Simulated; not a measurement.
# A failed many-body run on CaF2 (Fluorite)

Aim: the G0W0 gap of CaF2 (Fluorite). The first input has a fault.

Calculated with an electronic-structure code; G0W0 on PBE, plane waves, PAW.

## Step 1: Starting point

Symmetry: Fm-3m, No. 225, cubic system. Conventional cell: a = 5.462 Å, b = 5.462 Å, c = 5.462 Å, α = 90.00°, β = 90.00°, γ = 90.00°. Nearest to Ca lie 8 F at 2.37 Å. Nearest to F lie 4 Ca at 2.37 Å. Farther neighbours and most contacts between anions are not listed.

The cell and positions come from the Crystallography Open Database and are kept as given unless a step says otherwise. The default PAW set here is soft_2. Its files were made with PBE.

## Step 2: First try

Input file input.yaml:

```yaml
crystal:
  lattice:
    - [0.0, 2.731, 2.731]
    - [2.731, 0.0, 2.731]
    - [2.731, 2.731, 0.0]
  atoms:
    - { symbol: Ca, position: [0.0, 0.0, 0.0] }
    - { symbol: F, position: [0.25, 0.25, 0.25] }
    - { symbol: F, position: [0.75, 0.75, 0.75] }
kpoints:
  mp_grid: { grid: [4, 4, 4] }
hamiltonian:
  xc: pbe
scf:
  occupations: { method: fixed }
gw:
  n_empty_bands: 42
  ecut_chi: 2
  qp_bands: [v2, c2]
  qp_kpoints: band_edges
  screening: { model: contour_deformation }
```

Run with:

```
$ dft run input.yaml --threads 3 --pin off --max-ram 92160MiB --backend cuda --events-out ev --progress --plain --runs-dir out --devices 1 --max-vram 13GiB  # rebuilt from the run's record
```

Numbers of over 12 decimals in the logs are rounded to 6 here.

What it wrote:

```text
GPUs: using 1 of 1 available (devices: 1).
Engine: dft, x86_64-unknown-linux-gnu
Pseudopotentials: kind: paw
Pseudopotential: Ca, paw, valence charge 10, recommended cutoff 420 eV (normal), Ca.paw
Pseudopotential: F, paw, valence charge 7, recommended cutoff 420 eV (normal), F.paw
Functional definition: PBE
  parameter kappa = 0.804
  parameter beta = 0.066725
  exchange = pbe_x(kappa = kappa, mu = beta*pi^2/3)
  correlation = pbe_c(beta = beta)
device memory: the entry about to start is reckoned to put 0.8 GiB on a device that reports 51.8 GiB free (of which the cap on the GPU budget leaves the run 13.0 GiB)
GPU FFT provider: cuFFT
GPU libraries: cuBLAS 13.8.2, cuFFT 12.4.0, cuSOLVER 12.3.4
Crystal: 3 atoms, lattice volume = 40.738 Å³
Basis set: ecut = 420 eV, 821 PW (Γ)
Bands: 16, of which v1, the nominal top of the filled ones, is band 12 counted from 1 (11 counted from 0)
Symmetry: 48 space group operations
Space group: Fm-3m (ITA 225), of the structure as read, at distance tolerance 3.4e-5 Å
k-points: 8 of 64
Non-local potential: Ca, projectors of the file, l = 0: 3, l = 1: 2, l = 2: 2
Non-local potential: F, projectors of the file, l = 0: 2, l = 1: 2, l = 2: 1
PAW form: soft (Blöchl's): semilocal exchange-correlation on the pseudo side does not see the compensation charge
PAW one-centre angular grid: Ca, 110 points (default); XC on 64 Gauss nodes
PAW one-centre angular grid: F, 110 points (default); XC on 64 Gauss nodes
Initial density: superposition of atomic densities (neutral atoms: chi_scale 0, normalization atom), corrected by the library's trained network
Initial wavefunctions: pseudopotential atomic-orbital guess
GPU buffer pool allocated for 19683 grid points (all kernels)
GPU transforms: local potential and band sums: pruned to the plane-wave sphere, on 25×25×25
Functional: x = pbe(κ = 0.804, μ = 0.219515), c = pbe(β = 0.066725)
SCF iter   1: F=—  HF=-3439.803979 eV  |F-HF|=—  |Δ(HF+E_count)|=         —  Δρ=1.08e-3  dr2=3.18e-4  ethr=1.77e-3  ⟨swp⟩=4.2  Hψ=636  notcnv=0  defer=9
preconditioner: auto → none  [insulator: Δε(μ)=7.307 eV  Ē_g=18.426 eV  n_scr=14 (ndim 8)  ℏωp=27.3 eV  f_vac=0.118  ε∞_Penn≈3.2]
SCF iter   2: F=—  HF=-3439.804248 eV  |F-HF|=—  |Δ(HF+E_count)|=   2.68e-4  Δρ=1.42e-3  dr2=5.93e-4  ethr=1.32e-6  ⟨swp⟩=2.2  Hψ=308  notcnv=0  defer=14
SCF iter   3: F=—  HF=-3439.804125 eV  |F-HF|=—  |Δ(HF+E_count)|=   1.23e-4  Δρ=4.81e-4  dr2=7.72e-5  ethr=1.32e-6  ⟨swp⟩=2.0  Hψ=190  notcnv=0  defer=13
SCF iter   4: F=—  HF=-3439.804153 eV  |F-HF|=—  |Δ(HF+E_count)|=   2.76e-5  Δρ=9.76e-5  dr2=2.86e-6  ethr=3.22e-7  ⟨swp⟩=2.0  Hψ=186  notcnv=0  defer=11
iter 5 did not close the SCF: its close was put off for the readings that it lacked (scf_convergence_deferred on its scf_iter line)
SCF iter   5: F=-3439.804156 eV  HF=-3439.804156 eV  |F-HF|=3.88e-8  |Δ(HF+E_count)|=   3.65e-6  Δρ=1.54e-5  dr2=5.82e-8  ethr=1.19e-8  ⟨swp⟩=2.4  Hψ=195  notcnv=0  defer=15
SCF iter   6: F=-3439.804156 eV  HF=-3439.804156 eV  |F-HF|=4.98e-10  |Δ(HF+E_count)|=   6.17e-9  Δρ=2.59e-6  dr2=2.08e-9  ethr=2.42e-10  ⟨swp⟩=3.4  Hψ=586  notcnv=0
SCF 1 converged in 6 iterations: F = -3439.804156 eV  dr2 = 2.08e-9
[...]
device memory: the entry about to start is reckoned to put 1.1 GiB on a device that reports 51.8 GiB free (of which the cap on the GPU budget leaves the run 13.0 GiB)
NSCF: frozen V_eff on 8 k-points
[...]
device memory: the entry about to start is reckoned to put 1.1 GiB on a device that reports 51.8 GiB free (of which the cap on the GPU budget leaves the run 13.0 GiB)
NSCF: frozen V_eff on 8 k-points
G₀W₀ screening: q 1/8
[... further progress lines ...]
device memory: the entry about to start is reckoned to put 0.3 GiB on a device that reports 54.4 GiB free (of which the cap on the GPU budget leaves the run 13.0 GiB)
NSCF: frozen V_eff on 1 k-points
SCF converged after 6 iterations
Free energy (F): -3439.804156 eV
Harris-Foulkes:  -3439.804156 eV  (|F-HF|=4.98e-10)
Internal energy: -3439.804156 eV  (E = F + TS)
E sigma→0 (E₀):  -3439.804156 eV
Fermi energy:    3.326400 eV
--- Per-component energies (eV) ---
  E_band       = -186.470067
  E_kinetic    = 694.005417
  E_local      = -1788.710948  (includes V_loc(G=0)·N_el)
  E_nonlocal   = 210.152995
  E_hartree    = 636.789578
  E_xc         = -299.056800
  E_vxc        = -378.623382  (∫ρ·V_xc dr)
  E_paw        = -1259.598143  (= ΣΔE_a)
  E_vpaw       = -196.876274  (= ΣTr[D̂ρ^β])
  E_aug_tail   = 0.004108  (compensation charges beyond the density's cutoff)
  E_ewald      = -1633.390363
  E_smearing   = -0.000000  (= −TS)
  E_closure    = 0.000000  (closes the sum)
  Σ components = -3439.804156   (vs F -3439.804156, Δ=0.00e0)
--- Band table (eV; the first three rows and the last of 8) ---
  k-point 0: bands = [... 8 lower, 1.2228, 3.0718, 3.0718, 3.0718, 10.6274, 12.4977, 12.4977, 14.5525]
  k-point 1: bands = [... 8 lower, 1.6498, 2.5139, 2.8182, 2.8182, 11.9290, 12.6073, 12.6073, 14.1687]
  k-point 2: bands = [... 8 lower, 2.0416, 2.0900, 2.4914, 2.4914, 12.7124, 12.7124, 13.0781, 14.0692]
  k-point 7: bands = [... 8 lower, 2.2864, 2.2864, 3.0492, 3.2363, 11.7759, 13.0749, 13.2631, 13.2631]
--- G₀W₀: contour deformation, 5 samples at zero and on the imaginary axis and 1 off it, 64 q-points, 42 empty bands' worth ---
  eigenvalues of the whole cell's RPA ε∞ on this k-mesh (on a slab, of 1 + 4πα/V) = 2.3422, 2.3422, 2.3422; static W/v taken at q = 0 is 0.426945
  bands read: the sum over 54 bands ends inside a degenerate multiplet in 1 slot, whose members it reads at an even weight; the widest, k=3: bands 54 to 55 (counted from 1) at 1/2 each
  gw.qp_kpoints: band_edges: 8 of 8 stored k-points solved, in 1 pass; an edge of the gap read off the rows below is read off those points alone
  `?` marks the rows in doubt; gw_qp.tsv's column doubts and the gw_qp event give each row's grounds
    ik  band        ε_KS         Σx   Σc(E_QP)       V_xc       Z   E_QP_lin       E_QP  E_QP is
     0    11      3.0718   -31.6666     2.3217   -23.9149  0.9290    -2.5468    -2.3582  root ?
     0    12      3.0718   -31.6666     2.3217   -23.9149  0.9290    -2.5468    -2.3582  root ?
     0    13     10.6274    -5.9702    -1.8422   -10.2757  0.9324    13.1158    13.0908  root
     0    14     12.4977    -7.9353    -2.3315   -15.6105  0.9293    18.0215    17.8413  root ?
     1    11      2.8182   -31.2427     2.3441   -23.4784  0.9284    -2.7942    -2.6020  root ?
     1    12      2.8182   -31.2427     2.3441   -23.4784  0.9284    -2.7942    -2.6020  root ?
     1    13     11.9290    -6.9679    -1.9168   -11.5316  0.9306    14.6074    14.5759  root
     1    14     12.6073    -8.2603    -2.3406   -15.9083  0.9289    18.0946    17.9148  root ?
     2    11      2.4914   -31.0300     2.3777   -23.1668  0.9280    -3.1969    -2.9940  root ?
     2    12      2.4914   -31.0300     2.3777   -23.1668  0.9280    -3.1969    -2.9940  root ?
     2    13     12.7124    -8.3910    -2.3604   -16.0776  0.9285    18.2263    18.0386  root ?
     2    14     12.7124    -8.3910    -2.3604   -16.0776  0.9285    18.2263    18.0386  root ?
     3    11      3.0728   -31.7013     2.3354   -23.9634  0.9287    -2.5178    -2.3298  root ?
     3    12      3.0728   -31.7013     2.3354   -23.9634  0.9287    -2.5178    -2.3298  root ?
     3    13     11.9429    -8.2613    -2.1016   -14.1081  0.9291    15.7618    15.6881  root
     3    14     12.8142    -6.8853    -2.0575   -12.6462  0.9301    16.5876    16.5175  root
     4    11      2.8415   -31.2632     2.3517   -23.5047  0.9283    -2.7571    -2.5652  root ?
     4    12      2.9226   -31.3856     2.3524   -23.6526  0.9282    -2.6478    -2.4579  root ?
     4    13     11.8833    -8.0641    -2.1556   -14.3573  0.9292    16.1144    16.0208  root
[...]
5    13     12.0989    -7.5056    -2.1394   -13.7879  0.9296    16.3345    16.2416  root
[...]
6    12      3.3264   -32.0905     2.3205   -24.3578  0.9291    -2.2717    -2.0859  root ?
     6    13     11.4531    -8.0182    -2.1167   -14.0188  0.9295    15.4159    15.3369  root
     6    14     12.8490    -9.2746    -2.3068   -16.9886  0.9301    18.4376    18.2562  root ?
     7    11      3.0492   -31.4922     2.3532   -23.8175  0.9280    -2.4572    -2.2723  root ?
     7    12      3.2363   -31.9515     2.3228   -24.2035  0.9291    -2.3764    -2.1890  root ?
     7    13     11.7759    -8.2465    -2.1424   -14.4034  0.9291    15.8774    15.7903  root
     7    14     13.0749    -8.5497    -2.4276   -16.5745  0.9280    18.8901    18.6721  root ?
```

Elapsed: 3.2 s, on 1 × NVIDIA H100 80GB HBM3 (shared by 6 runs) with 3 threads of AMD EPYC 7R13 (Zen 3), shared host; peak memory 0.98 GiB; 4.8 s of CPU time.

**Diagnosis.**

The run ended normally, though the input holds a fault or crude settings.

The fault: screening cutoff of a few eV. Such a cutoff keeps only a few plane waves in the dielectric matrix, so local fields and the Coulomb hole are lost.

It printed a gap of 15.18 eV, which is an artefact of the settings.

## Step 3: A better input

G0W0 replaces the xc potential by the self-energy, built once from these orbitals. Only a window of levels is corrected, while the sums run over the empty bands that the input names.

Changes to input.yaml since step 2:

```diff
@@ -10,3 +10,3 @@
 kpoints:
-  mp_grid: { grid: [4, 4, 4] }
+  mp_grid: { grid: [6, 6, 6] }
 hamiltonian:
@@ -17,3 +17,3 @@
   n_empty_bands: 42
-  ecut_chi: 2
+  ecut_chi: 60
   qp_bands: [v2, c2]
```

What it wrote:

```text
GPUs: using 1 of 1 available (devices: 1).
[...]
GPU FFT provider: cuFFT
GPU libraries: cuBLAS 13.8.2, cuFFT 12.4.0, cuSOLVER 12.3.4
Crystal: 3 atoms, lattice volume = 40.738 Å³
Basis set: ecut = 420 eV, 821 PW (Γ)
Bands: 16, of which v1, the nominal top of the filled ones, is band 12 counted from 1 (11 counted from 0)
[... 1 set-up line as in the run before ...]
[...]
k-points: 16 of 216
[...]
GPU buffer pool allocated for 19683 grid points (all kernels)
[...]
SCF iter   1: F=—  HF=-3439.803417 eV  |F-HF|=—  |Δ(HF+E_count)|=         —  Δρ=6.22e-4  dr2=6.34e-5  ethr=1.77e-3  ⟨swp⟩=4.1  Hψ=1297  notcnv=0  defer=16
[...]
SCF iter   7: F=-3439.803808 eV  HF=-3439.803808 eV  |F-HF|=4.22e-9  |Δ(HF+E_count)|=   7.19e-8  Δρ=3.60e-6  dr2=4.80e-9  ethr=4.17e-10  ⟨swp⟩=5.6  Hψ=1138  notcnv=0
SCF 1 converged in 7 iterations: F = -3439.803808 eV  dr2 = 4.80e-9
[...]
5    14     12.8655    -8.2786    -4.4542   -16.1838  0.8519    16.4356    16.3165  root ?
[...]
6    14     12.8702    -8.4446    -4.4150   -16.2788  0.8512    16.4064    16.2894  root ?
[...]
7    14     12.7219    -8.5438    -4.3097   -16.1920  0.8524    16.1680    16.0604  root ?
[...]
12    14     12.8490    -9.2856    -4.2413   -16.9885  0.8585    16.4146    16.3106  root ?
[...]
13    14     12.9481    -8.3418    -4.4436   -16.2098  0.8514    16.4905    16.3725  root ?
[...]
14    13     11.8884    -8.0527    -3.6722   -14.3147  0.8621    14.5294    14.4781  root
    14    14     12.9756    -8.5010    -4.4600   -16.4176  0.8502    16.5543    16.4322  root ?
    15    11      3.0223   -31.4522     5.5680   -23.7771  0.8010     0.8666     0.9152  root
    15    12      3.2647   -31.9754     5.6216   -24.2495  0.8019     1.1131     1.1604  root
    15    13     11.6804    -8.1849    -3.5862   -14.2938  0.8626    14.2503    14.2030  root
    15    14     13.0270    -9.2803    -4.2573   -17.0070  0.8578    16.6027    16.4964  root ?
[key lines of the parts left out:]
SCF converged after 7 iterations
Free energy (F): -3439.803808 eV
Fermi energy:    3.326241 eV
```

Wall time 8.6 s (1 × NVIDIA H100 80GB HBM3 (shared by 6 runs) with 3 threads); peak memory 0.98 GiB.

Numbers from this step:

```yaml
bands_summed: 54
rpa_eps_infinity_on_this_mesh_eigenvalues: 2.201, 2.201, 2.201
plane_waves_in_the_screening_matrix: 51
q_points_in_the_mesh: 216
g0w0_gap_on_the_mesh: 10.43 eV
k_of_the_valence_top: 0, -0.5, -0.5
k_of_the_conduction_bottom: 0, 0, 0
starting_gap_on_the_mesh: 7.301 eV
z_at_the_valence_top: 0.8021
z_at_the_conduction_bottom: 0.8860
least_direct_g0w0_gap_on_the_computed_points: 10.73 eV
```

The gap on the mesh goes from 7.30 eV to 10.43 eV, a correction of +3.13 eV. Between the two edge states, bare exchange in place of the xc potential would open the gap by 12.00 eV, and correlation takes back 8.87 eV.

## Step 4: What came out

| Quantity | Value |
| --- | --- |
| first try | converged after 3.2 s |
| better run | G0W0 gap on the mesh 10.43 eV (6×6×6 mesh, 42 empty bands, screening to 60 eV) |

The second run differs in: mesh and screening cutoff (eV). Bands and cutoff are finite, so the gap is not at the basis limit. The miss can reach some tenths of an eV and take either sign; the mesh is an error of its own.

[Paths, hosts, dates, memory and timing lines, banners, echoed tables and standing remarks are left out of the program output.]

[Logs are printed without paths, hosts, clocks, repeated set-up lines and the standing remarks that a program may print on its own settings, such as how far it seeks lower states.]

[Runs of the session that timed out or met a known fault of the program may be left out.]

[Cells called generated may have been cut or substituted from an entry of the Crystallography Open Database or the Materials Project.]

[Hosts, paths, dates, database ids (printed as entryN), source tags and the programs' standing remarks are cut or masked in the printed files.]
